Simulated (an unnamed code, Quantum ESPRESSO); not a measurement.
# TaC (Fm-3m): electron–phonon coupling with Quantum ESPRESSO, part 2 of 5

Each step names its level of theory.

So far. Step 2 (Relaxing cell and atoms): The largest force is now zero by symmetry and the largest stress component 0.048 GPa. Step 3 (Ground state with pw.x): With these potentials, mesh and smearing the cell is at -0.025 GPa. The relaxed cell has a = 4.476 Å (conventional setting).

### Step 4. Second program, linear response: Fermi–Dirac smearing of 0.1 eV

Level of this step: DFT PBE, scalar-relativistic, plane waves, GBRV ultrasoft pseudopotentials (Quantum ESPRESSO).

ph.x gives each mode's frequency and linewidth; λ of a mode follows from Gaussian double-delta sums over the k mesh, here at four widths.

File ph.in:

```
phonons and couplings
 &inputph
    prefix='x',
    outdir='./tmp',
    tr2_ph=1.0d-15,
    fildyn='x.dyn',
    fildvscf='dvscf',
    ldisp=.true.,
    nq1=3,
    nq2=3,
    nq3=3,
    electron_phonon='simple',
    el_ph_ngauss=0,
    el_ph_sigma=0.00734986,
    el_ph_nsigma=4,
    alpha_mix(1)=0.5,
    amass(1)=180.9479,
    amass(2)=12.011,
 /
```

Launch:

```bash
OMP_NUM_THREADS=1 mpirun -n 4 ph.x -nk 4 -in ph.in > ph.x.log
```

What it wrote:

```text
[banner, memory and clock lines left out]
Program PHONON v.7.5

     ./tmp/x.save/

     IMPORTANT: XC functional enforced from input :
     Exchange-correlation= PBE
                           (   1   4   3   4   0   0   0)
     Any further DFT definition will be discarded
     Please, verify this is what you really want

     G-vector sticks info

     negative rho (up, down):  1.010E-01 0.000E+00
     Reading collected, re-writing distributed wavefunctions in ./tmp/

     Dynamical matrices for ( 3, 3, 3)  uniform grid of q-points
     (   4 q-points):
       N         xq(1)         xq(2)         xq(3)
       1   0.000000000   0.000000000   0.000000000
       2   0.235702260   0.235702260  -0.235702260
       3   0.471404521   0.000000000  -0.000000000
       4  -0.000000000  -0.471404521   0.471404521

     Number and degeneracy of irreps per q-point
       N         xq(1)         xq(2)         xq(3)   N irreps
       1   0.000000000   0.000000000   0.000000000       2
        3   3
       2   0.235702260   0.235702260  -0.235702260       4
        1   1   2   2
       3   0.471404521   0.000000000  -0.000000000       4
        1   1   2   2
       4  -0.000000000  -0.471404521   0.471404521       6
     No degeneracy

     Saving dvscf to file. Distribute only q points, not irreducible representations.

     Calculation of q =    0.0000000   0.0000000   0.0000000

     phonons and couplings

     bravais-lattice index     =            0
     lattice parameter (alat)  =       5.9805  a.u.
     unit-cell volume          =     151.2515 (a.u.)^3
     number of atoms/cell      =            2
     number of atomic types    =            2
     kinetic-energy cut-off    =      52.0000  Ry
     charge density cut-off    =     416.0000  Ry
     convergence threshold     =      1.0E-15
     beta                      =       0.5000
     number of iterations used =            4
     Exchange-correlation= PBE
                           (   1   4   3   4   0   0   0)

     celldm(1)=    5.98051  celldm(2)=    0.00000  celldm(3)=    0.00000
     celldm(4)=    0.00000  celldm(5)=    0.00000  celldm(6)=    0.00000

     crystal axes: (cart. coord. in units of alat)
               a(1) = (  0.0000  0.7071  0.7071 )
               a(2) = (  0.7071  0.0000  0.7071 )
               a(3) = (  0.7071  0.7071  0.0000 )

     reciprocal axes: (cart. coord. in units 2 pi/alat)
               b(1) = ( -0.7071  0.7071  0.7071 )
               b(2) = (  0.7071 -0.7071  0.7071 )
               b(3) = (  0.7071  0.7071 -0.7071 )

     Atoms inside the unit cell:

     Cartesian axes

     site n.  atom      mass           positions (alat units)
        1  Ta    180.9479   tau(    1) = (    0.00000    0.00000    0.00000  )
        2  C      12.0110   tau(    2) = (    0.70711    0.70711    0.70711  )

     Computing dynamical matrix for
                    q = (   0.0000000   0.0000000   0.0000000 )

     49 Sym.Ops. (with q -> -q+G )

     G cutoff =  376.8860  (  21595 G-vectors)     FFT grid: ( 40, 40, 40)
     G cutoff =  188.4430  (   7727 G-vectors)  smooth grid: ( 27, 27, 27)

     number of k points=    72  Fermi-Dirac smearing, width (Ry)=  0.0073

     PseudoPot. # 1 for Ta read from file:
     ./pseudo/Ta.upf
     Pseudo is Ultrasoft + core correction, Zval = 13.0
     Using radial grid of  921 points,  7 beta functions with:
                l(1) =   0
                l(2) =   0
                l(3) =   1
                l(4) =   1
                l(5) =   2
                l(6) =   2
                l(7) =   3
     Q(r) pseudized with  6 coefficients,  rinner =    1.300   1.300   1.300
                                                       1.300   1.300   1.300
                                                       1.300

     PseudoPot. # 2 for C  read from file:
     ./pseudo/C.upf
     Pseudo is Ultrasoft + core correction, Zval =  4.0
     Using radial grid of  721 points,  4 beta functions with:
                l(1) =   0
                l(2) =   0
                l(3) =   1
                l(4) =   1
     Q(r) pseudized with  8 coefficients,  rinner =    1.100   1.100   1.100

     Mode symmetry, O_h (m-3m)  point group:

     Atomic displacements:
     There are    2 irreducible representations

     Representation     1      3 modes -  To be done

     Representation     2      3 modes -  To be done

     Alpha used in Ewald sum =   2.8000

     negative rho (up, down):  1.010E-01 0.000E+00

     Representation #   1 modes #   1   2   3

     Self-consistent Calculation

     Pert. #  1: Fermi energy shift (Ry) =     6.7316E-28     4.3885E-37
     Pert. #  2: Fermi energy shift (Ry) =    -1.4810E-27    -1.6300E-36
     Pert. #  3: Fermi energy shift (Ry) =     0.0000E+00     0.0000E+00

      thresh= 1.000E-02 alpha_mix =  0.500 |ddv_scf|^2 =  1.680E-07

     Pert. #  1: Fermi energy shift (Ry) =    -8.0779E-27     3.6734E-40
     Pert. #  2: Fermi energy shift (Ry) =     3.7697E-27     8.5713E-40
     Pert. #  3: Fermi energy shift (Ry) =    -6.1931E-27     2.8163E-39

      thresh= 4.099E-05 alpha_mix =  0.500 |ddv_scf|^2 =  5.495E-09

     Pert. #  1: Fermi energy shift (Ry) =     7.5394E-27    -1.0714E-40
     Pert. #  2: Fermi energy shift (Ry) =     7.9433E-27    -3.0612E-41
     Pert. #  3: Fermi energy shift (Ry) =     1.3463E-27    -2.2959E-40

      thresh= 7.413E-06 alpha_mix =  0.500 |ddv_scf|^2 =  5.496E-11

     Pert. #  1: Fermi energy shift (Ry) =    -6.2941E-27    -1.9132E-42
     Pert. #  2: Fermi energy shift (Ry) =    -3.5341E-27     7.6530E-42
     Pert. #  3: Fermi energy shift (Ry) =    -8.0779E-28    -1.7219E-41

      thresh= 7.414E-07 alpha_mix =  0.500 |ddv_scf|^2 =  1.481E-12

     Pert. #  1: Fermi energy shift (Ry) =    -8.1453E-27    -9.5662E-43
     Pert. #  2: Fermi energy shift (Ry) =     2.6253E-27     2.2002E-41
     Pert. #  3: Fermi energy shift (Ry) =     2.3056E-27    -8.6096E-42

      thresh= 1.217E-07 alpha_mix =  0.500 |ddv_scf|^2 =  3.044E-15

     Pert. #  1: Fermi energy shift (Ry) =     5.0308E-27    -7.6530E-42
[...]
thresh= 5.517E-09 alpha_mix =  0.500 |ddv_scf|^2 =  4.538E-16

     End of self-consistent calculation

     Convergence has been achieved

     Representation #   2 modes #   4   5   6

     Self-consistent Calculation

[...]
thresh= 1.000E-02 alpha_mix =  0.500 |ddv_scf|^2 =  1.241E-06

[...]
thresh= 1.114E-04 alpha_mix =  0.500 |ddv_scf|^2 =  4.778E-08

[...]
thresh= 2.186E-05 alpha_mix =  0.500 |ddv_scf|^2 =  2.325E-09

[...]
thresh= 4.821E-06 alpha_mix =  0.500 |ddv_scf|^2 =  1.318E-11

[...]
Smooth grid:     7727 G-vectors     FFT dimensions: (  27,  27,  27)

     The potential is recalculated from file :
     ./tmp/_ph0/x.q_4/x.save/charge-density

     negative rho (up, down):  1.010E-01 0.000E+00
     Starting wfcs are   17 atomic +    1 random wfcs

     Band Structure Calculation
     Davidson diagonalization with overlap

     ethr =  5.88E-11,  avg # of iterations = 15.5

     End of band structure calculation

     Number of k-points >= 100: set verbosity='high' to print the bands.

     the Fermi energy is    19.7159 ev

     Writing config to output data dir ./tmp/_ph0/x.q_4/x.save/ :
     XML data file

     phonons and couplings

     bravais-lattice index     =            0
     lattice parameter (alat)  =       5.9805  a.u.
     unit-cell volume          =     151.2515 (a.u.)^3
     number of atoms/cell      =            2
     number of atomic types    =            2
     kinetic-energy cut-off    =      52.0000  Ry
     charge density cut-off    =     416.0000  Ry
     convergence threshold     =      1.0E-15
     beta                      =       0.5000
     number of iterations used =            4
     Exchange-correlation= PBE
                           (   1   4   3   4   0   0   0)

     celldm(1)=    5.98051  celldm(2)=    0.00000  celldm(3)=    0.00000
     celldm(4)=    0.00000  celldm(5)=    0.00000  celldm(6)=    0.00000

     crystal axes: (cart. coord. in units of alat)
               a(1) = (  0.0000  0.7071  0.7071 )
               a(2) = (  0.7071  0.0000  0.7071 )
               a(3) = (  0.7071  0.7071  0.0000 )

     reciprocal axes: (cart. coord. in units 2 pi/alat)
               b(1) = ( -0.7071  0.7071  0.7071 )
               b(2) = (  0.7071 -0.7071  0.7071 )
               b(3) = (  0.7071  0.7071 -0.7071 )

     Atoms inside the unit cell:

     Cartesian axes

     site n.  atom      mass           positions (alat units)
        1  Ta    180.9479   tau(    1) = (    0.00000    0.00000    0.00000  )
        2  C      12.0110   tau(    2) = (    0.70711    0.70711    0.70711  )

     Computing dynamical matrix for
                    q = (  -0.0000000  -0.4714045   0.4714045 )

      4 Sym.Ops. (no q -> -q+G )

     G cutoff =  376.8860  (  21595 G-vectors)     FFT grid: ( 40, 40, 40)
     G cutoff =  188.4430  (   7727 G-vectors)  smooth grid: ( 27, 27, 27)

     number of k points=  1020  Fermi-Dirac smearing, width (Ry)=  0.0073

     PseudoPot. # 1 for Ta read from file:
     ./pseudo/Ta.upf
     Pseudo is Ultrasoft + core correction, Zval = 13.0
     Using radial grid of  921 points,  7 beta functions with:
[...]
l(4) =   1
                l(5) =   2
                l(6) =   2
                l(7) =   3
     Q(r) pseudized with  6 coefficients,  rinner =    1.300   1.300   1.300
                                                       1.300   1.300   1.300
                                                       1.300

     PseudoPot. # 2 for C  read from file:
     ./pseudo/C.upf
     Pseudo is Ultrasoft + core correction, Zval =  4.0
     Using radial grid of  721 points,  4 beta functions with:
                l(1) =   0
                l(2) =   0
                l(3) =   1
                l(4) =   1
     Q(r) pseudized with  8 coefficients,  rinner =    1.100   1.100   1.100

     Mode symmetry, C_2v (mm2)  point group:

     Atomic displacements:
     There are    6 irreducible representations

     Representation     1      1 modes -  To be done

     Representation     2      1 modes -  To be done

     Representation     3      1 modes -  To be done

     Representation     4      1 modes -  To be done

     Representation     5      1 modes -  To be done

     Representation     6      1 modes -  To be done

     Alpha used in Ewald sum =   2.8000

     negative rho (up, down):  1.010E-01 0.000E+00

     Representation #   1 mode #   1

     Self-consistent Calculation

[...]
End of self-consistent calculation

     Convergence has been achieved

     Representation #   2 mode #   2

     Self-consistent Calculation

[...]
End of self-consistent calculation

     Convergence has been achieved

     Representation #   3 mode #   3

     Self-consistent Calculation

[...]
End of self-consistent calculation

     Convergence has been achieved

     Representation #   4 mode #   4

     Self-consistent Calculation

[...]
End of self-consistent calculation

     Convergence has been achieved

     Representation #   5 mode #   5

     Self-consistent Calculation

[...]
End of self-consistent calculation

     Convergence has been achieved

     Representation #   6 mode #   6

     Self-consistent Calculation

      thresh= 1.000E-02 alpha_mix =  0.500 |ddv_scf|^2 =  1.087E-04

      thresh= 1.043E-03 alpha_mix =  0.500 |ddv_scf|^2 =  7.306E-06

      thresh= 2.703E-04 alpha_mix =  0.500 |ddv_scf|^2 =  5.837E-08

      thresh= 2.416E-05 alpha_mix =  0.500 |ddv_scf|^2 =  4.474E-10

      thresh= 2.115E-06 alpha_mix =  0.500 |ddv_scf|^2 =  1.663E-11

      thresh= 4.078E-07 alpha_mix =  0.500 |ddv_scf|^2 =  1.176E-12

      thresh= 1.085E-07 alpha_mix =  0.500 |ddv_scf|^2 =  1.315E-14

      thresh= 1.147E-08 alpha_mix =  0.500 |ddv_scf|^2 =  2.300E-16

     End of self-consistent calculation

     Convergence has been achieved

     Number of q in the star =   12
     List of q in the star:
[...]
5  -0.471404521   0.471404521   0.000000000
          6   0.471404521  -0.471404521   0.000000000
          7  -0.471404521  -0.471404521  -0.000000000
          8   0.000000000   0.471404521  -0.471404521
          9   0.471404521  -0.000000000  -0.471404521
         10   0.471404521   0.000000000   0.471404521
         11  -0.471404521   0.000000000  -0.471404521
         12  -0.471404521  -0.000000000   0.471404521

     Diagonalizing the dynamical matrix

     q = (   -0.000000000  -0.471404521   0.471404521 )

 **************************************************************************
     freq (    1) =       3.312842 [THz] =     110.504509 [cm-1]
     freq (    2) =       4.088997 [THz] =     136.394244 [cm-1]
     freq (    3) =       4.869609 [THz] =     162.432671 [cm-1]
     freq (    4) =      17.123485 [THz] =     571.177986 [cm-1]
     freq (    5) =      18.385870 [THz] =     613.286606 [cm-1]
     freq (    6) =      18.506175 [THz] =     617.299537 [cm-1]
 **************************************************************************

     Mode symmetry, C_2v (mm2)  point group:

     freq (   1-   1) =        110.5  [cm-1]   --> B_1  D_3  S_3
     freq (   2-   2) =        136.4  [cm-1]   --> A_1  D_1  S_1
     freq (   3-   3) =        162.4  [cm-1]   --> B_2  D_4  S_4
     freq (   4-   4) =        571.2  [cm-1]   --> B_2  D_4  S_4
     freq (   5-   5) =        613.3  [cm-1]   --> B_1  D_3  S_3
     freq (   6-   6) =        617.3  [cm-1]   --> A_1  D_1  S_1

     Gaussian Broadening:   0.007 Ry, ngauss=   0
     DOS =  6.975799 states/spin/Ry/Unit Cell at Ef= 19.704359 eV
     double delta at Ef =401.564893
[...]
Gaussian Broadening:   0.015 Ry, ngauss=   0
     DOS =  5.405194 states/spin/Ry/Unit Cell at Ef= 19.714565 eV
     double delta at Ef =139.909724
[...]
Gaussian Broadening:   0.022 Ry, ngauss=   0
     DOS =  4.639107 states/spin/Ry/Unit Cell at Ef= 19.719519 eV
     double delta at Ef = 76.059003
[...]
lambda(    5)=  0.0868   gamma=  130.00 GHz
     lambda(    6)=  0.1680   gamma=  254.94 GHz

     Gaussian Broadening:   0.029 Ry, ngauss=   0
     DOS =  4.320643 states/spin/Ry/Unit Cell at Ef= 19.721097 eV
     double delta at Ef = 51.118903
     lambda(    1)=  0.4196   gamma=   19.00 GHz
     lambda(    2)=  0.6117   gamma=   42.20 GHz
     lambda(    3)=  0.0158   gamma=    1.54 GHz
     lambda(    4)=  0.0802   gamma=   97.04 GHz
     lambda(    5)=  0.0662   gamma=   92.37 GHz
     lambda(    6)=  0.1229   gamma=  173.70 GHz
```

Hardware: 4 MPI ranks of Arm Neoverse V1, shared host.

This step gave:

* highest frequency, solved or plainly interpolated: 644.3 cm⁻¹
* omega log against width: 20.61, 20.38, 20.12, 20.12 meV, at widths 0.1 to 0.4 eV

As ph.x prints them, no sum rule imposed; at the zone centre the sum is no linewidth. Double-delta sums:

| q1 | q2 | q3 | star | mode | omega (meV) | lambda_q, sigma 0.1 eV | lambda_q, sigma 0.2 eV | lambda_q, sigma 0.3 eV | lambda_q, sigma 0.4 eV | half width at sigma 0.2 (meV) |
| --- | --- | --- | --- | --- | --- | --- | --- | --- | --- | --- |
| 0 | 0 | 0 | 1 | 1 | 0.5515 | 0 | 0 | 0 | 0 | 0 |
| 0 | 0 | 0 | 1 | 2 | 0.5515 | 0 | 0 | 0 | 0 | 0 |
| 0 | 0 | 0 | 1 | 3 | 0.5515 | 0 | 0 | 0 | 0 | 0 |
| 0 | 0 | 0 | 1 | 4 | 67.5 | 0 | 0 | 6.00e-4 | 0.0045 | 0 |
| 0 | 0 | 0 | 1 | 5 | 67.5 | 0 | 0 | 6.00e-4 | 0.0045 | 0 |
| 0 | 0 | 0 | 1 | 6 | 67.5 | 0 | 0 | 6.00e-4 | 0.0045 | 0 |
| 0 | 0 | 0.3333 | 8 | 1 | 12.97 | 1.051 | 0.528 | 0.3397 | 0.2493 | 0.1109 |
| 0 | 0 | 0.3333 | 8 | 2 | 12.97 | 1.051 | 0.528 | 0.3397 | 0.2493 | 0.1109 |
| 0 | 0 | 0.3333 | 8 | 3 | 20.55 | 2.232 | 0.9241 | 0.5203 | 0.3439 | 0.4873 |
| 0 | 0 | 0.3333 | 8 | 4 | 73.65 | 0.3034 | 0.155 | 0.1017 | 0.0756 | 1.05 |
| 0 | 0 | 0.3333 | 8 | 5 | 73.65 | 0.3034 | 0.155 | 0.1017 | 0.0756 | 1.05 |
| 0 | 0 | 0.3333 | 8 | 6 | 79.89 | 0.5867 | 0.2354 | 0.1313 | 0.0859 | 1.875 |
| 0 | 0.3333 | 0.3333 | 6 | 1 | 12.99 | 8.516 | 3.906 | 2.473 | 1.679 | 0.8226 |
| 0 | 0.3333 | 0.3333 | 6 | 2 | 16.84 | 0.0623 | 0.0438 | 0.0404 | 0.0412 | 0.01551 |
| 0 | 0.3333 | 0.3333 | 6 | 3 | 16.84 | 0.0623 | 0.0438 | 0.0404 | 0.0412 | 0.01551 |
| 0 | 0.3333 | 0.3333 | 6 | 4 | 69.05 | 0.5126 | 0.2034 | 0.1172 | 0.0787 | 1.21 |
| 0 | 0.3333 | 0.3333 | 6 | 5 | 69.05 | 0.5126 | 0.2034 | 0.1172 | 0.0787 | 1.21 |
| 0 | 0.3333 | 0.3333 | 6 | 6 | 74.97 | 0.928 | 0.4375 | 0.2753 | 0.188 | 3.069 |
| 0 | 0.3333 | -0.3333 | 12 | 1 | 13.7 | 1.908 | 0.8771 | 0.5817 | 0.4196 | 0.2055 |
| 0 | 0.3333 | -0.3333 | 12 | 2 | 16.91 | 2.738 | 1.279 | 0.8462 | 0.6117 | 0.4565 |
| 0 | 0.3333 | -0.3333 | 12 | 3 | 20.14 | 0.0831 | 0.0339 | 0.0208 | 0.0158 | 0.01712 |
| 0 | 0.3333 | -0.3333 | 12 | 4 | 70.82 | 0.466 | 0.2034 | 0.1182 | 0.0802 | 1.273 |
| 0 | 0.3333 | -0.3333 | 12 | 5 | 76.04 | 0.2719 | 0.1348 | 0.0868 | 0.0662 | 0.9726 |
| 0 | 0.3333 | -0.3333 | 12 | 6 | 76.54 | 0.5784 | 0.2607 | 0.168 | 0.1229 | 1.906 |

Mean over the q mesh without its centre; few wavevectors enter, so none of the widths can be taken as converged. Table of coupling constant λ, lambda by Gaussian width:

| Gaussian width (eV) | coupling constant λ, lambda |
| --- | --- |
| 0.100 | 6.93 |
| 0.200 | 3.18 |
| 0.300 | 2.02 |
| 0.400 | 1.43 |

λ runs from 6.93 at 0.1 eV to 1.43 at 0.4 eV.

(Part 2 of 5 ends here.)

[Logs are printed without paths, hosts, clocks, repeated set-up lines and the standing remarks that a program may print on its own settings, such as how far it seeks lower states.]

[Hosts, paths, dates, database ids (printed as entryN), source tags and the programs' standing remarks are cut or masked in the printed files.]
